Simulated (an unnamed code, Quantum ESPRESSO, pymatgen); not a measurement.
# How much do settings and programs move the PBE cell of BaZrO3?, part 2 of 2

A determination of BaZrO3 (Journal of Solid State Chemistry 175 170 2003; from the Crystallography Open Database) has the symmetry Pm-3m by its coordinates and, in the standard setting, a = 4.1913 Å; the temperature isn't stated. No second independent entry passed a screen for date, conditions and known doubts. An edge of 4.192 Å at 300 K is reported in arxiv:cond-mat/0602127. The calculations give a static lattice, without the thermal and zero-point expansion that the measured cell holds, so a cell somewhat smaller than measured can be the better one. Before PBE is judged against this, how far do numerical settings and the program move its result?

Plane-wave DFT relaxations.

So far. Step 3 (PBE, k-mesh 4×4×4): PBE, k-mesh 4×4×4: volume error +2.6 %, against +2.6 % for PBE; the edges move by 0.00 % at most. Step 4 (PBE, cutoff 600 eV): PBE, cutoff 600 eV: volume error +2.6 %, against +2.6 % for PBE; the edges move by 0.00 % at most.

## Step 5: PBE, k-mesh 8×8×8

Level of this step: DFT, PBE, plane waves, PAW files of the set soft_1, scalar-relativistic, no spin, cell and ions relaxed at zero pressure, no thermal or zero-point expansion; PAW set soft_1 (unnamed code).

This run takes the base input with another k-mesh, to see whether the cell has converged in Brillouin-zone sampling.

input.yaml

```yaml
crystal:
  lattice:
    - [4.19134, 0.0, 0.0]
    - [0.0, 4.19134, 0.0]
    - [0.0, 0.0, 4.19134]
  atoms:
    - { symbol: Ba, position: [0.0, 0.0, 0.0] }
    - { symbol: Zr, position: [0.5, 0.5, 0.5] }
    - { symbol: O, position: [0.0, 0.5, 0.5] }
    - { symbol: O, position: [0.5, 0.0, 0.5] }
    - { symbol: O, position: [0.5, 0.5, 0.0] }
kpoints:
  mp_grid: { grid: [8, 8, 8] }
scf:
  occupations: { method: fermi_dirac, width: 0.05 }
hamiltonian:
  xc: pbe
  pseudopotentials: { kind: paw, paw: { folder: soft_1 } }
relax:
  f_tol: 0.01
  max_steps: 60
  cell: { stress_tol: 0.02 }
output:
  forces: true
  stress: true
```

Run with:

```bash
> dft run input.yaml --threads 4 --pin off --max-ram 10240MiB --backend cpu --events-out ev --progress --plain --runs-dir out
```

Numbers of over 12 decimals in the logs are rounded to 6 here.

The log of the run:

```text
[...]
Crystal: 5 atoms, lattice volume = 73.631 Å³
Basis set: ecut = 420 eV, 1419 PW (Γ), exchange–correlation on 60×60×60 points (8 copies of the dense FFT grid, shifted against one another)
Bands: 25, of which v1, the nominal top of the filled ones, is band 20 counted from 1 (19 counted from 0)
Symmetry: 48 space group operations
[...]
k-points: 35 of 512
[...]
--- Relaxed structure (5 steps of the walk, 5 accepted, 2 SCFs on fresh bases) ---
[...]
cell:  # Å, volume = 75.5367 Å³
    - [4.227198, 0, 0]
    - [0, 4.227198, 0]
    - [0, 0, 4.227198]
  atoms:
    - { symbol: Ba, position: [0, 0, 0] }
    - { symbol: Zr, position: [0.500000, 0.500000, 0.500000] }
    - { symbol: O, position: [0, 0.500000, 0.500000] }
    - { symbol: O, position: [0.500000, 0, 0.500000] }
    - { symbol: O, position: [0.500000, 0.500000, 0] }
[key lines of the parts left out:]
SCF converged after 5 iterations
Free energy (F): -11844.892718 eV
Fermi energy:    11.109204 eV
P = ⅓ Tr σ = 0.0024 GPa (0.024 kbar)
```

Run time: 5.4 s. Hardware: 4 threads of Arm Neoverse V2, shared host; peak memory 0.43 GiB.

Conventional cell: a = 4.2272 Å (+0.86 %); volume 15.107 Å³ an atom.

PBE, k-mesh 8×8×8: volume error +2.6 %, against +2.6 % for PBE; the edges move by 0.00 % at most.

## Step 6: PBE, norm-conserving

Norm-conserving potentials replace PAW as a check on the core treatment; they need a much higher cutoff.

input.yaml, as its differences from that of step 5:

```diff
@@ -12,3 +12,3 @@
 kpoints:
-  mp_grid: { grid: [8, 8, 8] }
+  mp_grid: { grid: [6, 6, 6] }
 scf:
@@ -17,3 +17,3 @@
   xc: pbe
-  pseudopotentials: { kind: paw, paw: { folder: soft_1 } }
+  pseudopotentials: { kind: nc }
 relax:
```

The log of the run:

```text
[...]
Crystal: 5 atoms, lattice volume = 73.631 Å³
Basis set: ecut = 1240 eV, 7153 PW (Γ), exchange–correlation on 100×100×100 points (8 copies of the dense FFT grid, shifted against one another)
Bands: 25, of which v1, the nominal top of the filled ones, is band 20 counted from 1 (19 counted from 0)
Symmetry: 48 space group operations
[...]
k-points: 20 of 216
[...]
P = ⅓ Tr σ = 0.0006 GPa (0.006 kbar)
--- Relaxed structure (5 steps of the walk, 5 accepted, 2 SCFs on fresh bases) ---
[...]
cell:  # Å, volume = 75.5097 Å³
    - [4.226695, 0, 0]
    - [0, 4.226695, 0]
    - [0, 0, 4.226695]
  atoms:
    - { symbol: Ba, position: [0, 0, 0] }
    - { symbol: Zr, position: [0.5, 0.5, 0.5] }
    - { symbol: O, position: [0, 0.5, 0.5] }
    - { symbol: O, position: [0.5, 0, 0.5] }
    - { symbol: O, position: [0.5, 0.5, 0] }
[key lines of the parts left out:]
SCF converged after 6 iterations
Free energy (F): -3540.418064 eV
Fermi energy:    11.182315 eV
```

It took 14 s on 4 threads; peak memory 0.63 GiB.

Conventional cell: a = 4.2267 Å (+0.84 %); volume 15.102 Å³ an atom.

PBE, norm-conserving: volume error +2.6 %, against +2.6 % for PBE; the edges move by 0.01 % at most.

## Step 7: PBE (QE, GBRV)

Another program, Quantum ESPRESSO, with other potentials tests how much of the PBE result belongs to the implementation.

pw.in

```
&control
  calculation = 'vc-relax'
  pseudo_dir = './'
  outdir = './tmp'
  disk_io = 'none'
  tstress = .true.
  tprnfor = .true.
  forc_conv_thr = 3.89e-04
  etot_conv_thr = 1.0e-4
  nstep = 60
/
&system
  ibrav = 0
  nat = 5
  ntyp = 3
  ecutwfc = 40
  ecutrho = 240
  occupations = 'smearing'
  smearing = 'fd'
  degauss = 0.00367
/
&electrons
  conv_thr = 2.5e-08
  mixing_beta = 0.4
  electron_maxstep = 120
/
&ions
/
&cell
  press_conv_thr = 0.15
/
ATOMIC_SPECIES
  Ba 137.327 ba_pbe_v1.uspp.F.UPF
  Zr 91.224 zr_pbe_v1.uspp.F.UPF
  O 15.999 o_pbe_v1.2.uspp.F.UPF
CELL_PARAMETERS angstrom
  4.19134000 0.00000000 0.00000000
  0.00000000 4.19134000 0.00000000
  0.00000000 0.00000000 4.19134000
ATOMIC_POSITIONS crystal
  Ba 0.00000000 0.00000000 0.00000000
  Zr 0.50000000 0.50000000 0.50000000
  O 0.00000000 0.50000000 0.50000000
  O 0.50000000 0.00000000 0.50000000
  O 0.50000000 0.50000000 0.00000000
K_POINTS automatic
  6 6 6 0 0 0
```

Run with:

```bash
> OMP_NUM_THREADS=1 mpirun -n 4 pw.x -nk 4 -in pw.in > pw.x.log
```

The log of the run:

```text
Program PWSCF v.7.5 starts

     This program is part of the open-source Quantum ESPRESSO suite
     for quantum simulation of materials; please cite
         "P. Giannozzi et al., J. Phys.:Condens. Matter 21 395502 (2009);
         "P. Giannozzi et al., J. Phys.:Condens. Matter 29 465901 (2017);
         "P. Giannozzi et al., J. Chem. Phys. 152 154105 (2020);
          URL
     in publications or presentations arising from this work. More details at

[...]
0.00000000   0.00000286   0.00000000            0.00        0.42        0.00
   0.00000000   0.00000000   0.00000286            0.00        0.00        0.42

     Message from routine punch:
     Nothing written, as per user request (disk_io='none')

     [... timings left out ...]
=------------------------------------------------------------------------------=
   JOB DONE.
=------------------------------------------------------------------------------=
[key lines of the parts left out:]
!    total energy              =    -267.10066084 Ry
the Fermi energy is    11.1498 ev
convergence has been achieved in  13 iterations
```

Conventional cell: a = 4.2308 Å (+0.94 %); volume 15.146 Å³ an atom.

PBE (QE, GBRV): volume error +2.9 %, against +2.6 % for PBE; the edges move by 0.08 % at most.

## Step 8: All runs together

| run | Δa (%) | ΔV (%) | wall time |
| --- | --- | --- | --- |
| PBE | +0.86 | +2.6 | 4.6 s |
| PBE, k-mesh 4×4×4 | +0.86 | +2.6 | 2.4 s |
| PBE, cutoff 600 eV | +0.85 | +2.6 | 3.9 s |
| PBE, k-mesh 8×8×8 | +0.86 | +2.6 | 5.4 s |
| PBE, norm-conserving | +0.84 | +2.6 | 14 s |
| PBE (QE, GBRV) | +0.94 | +2.9 | – |

The unnamed code times are on 4 threads of Arm Neoverse V2, shared host.

## Step 9: Results

```yaml
measured_volume: 14.726 Å³ an atom
pbe_base_settings: 15.107 Å³ an atom (+2.6 %)
range_over_the_runs_of_the_table: +2.6 to +2.9 %
```

**Reading.** Among the runs of the table, settings and programs move the PBE volume by 0.3 points at most (PBE (QE, GBRV)) and single edges by 0.09 %, against a volume error of +2.6 % in the base run. A denser mesh and a higher cutoff move no edge by more than 0.01 %. Across programs and their potentials the volume differs by +0.3 points (PBE (QE, GBRV)); their own cutoffs and meshes weren't tested, so this compares set-ups and not programs. Thermal and zero-point motion add to the measured volume, from a few tenths of a percent in stiff or open networks to a few percent in soft salts, soft metals and crystals of the lightest elements. A static lattice lacks it, so the fair target lies below the measured volume, by an amount that wasn't calculated. A run of the series with spin-orbit coupling shifts the PBE volume by 0.0 points. The series held 19 more runs that this account leaves out, of which 6 used unsound settings on purpose. Their results may lie outside the ranges given here.

[Logs are printed without paths, hosts, clocks, repeated set-up lines and the standing remarks that a program may print on its own settings, such as how far it seeks lower states.]

[Hosts, paths, dates, database ids (printed as entryN), source tags and the programs' standing remarks are cut or masked in the printed files.]

[Quantum ESPRESSO's closing line is left out.]
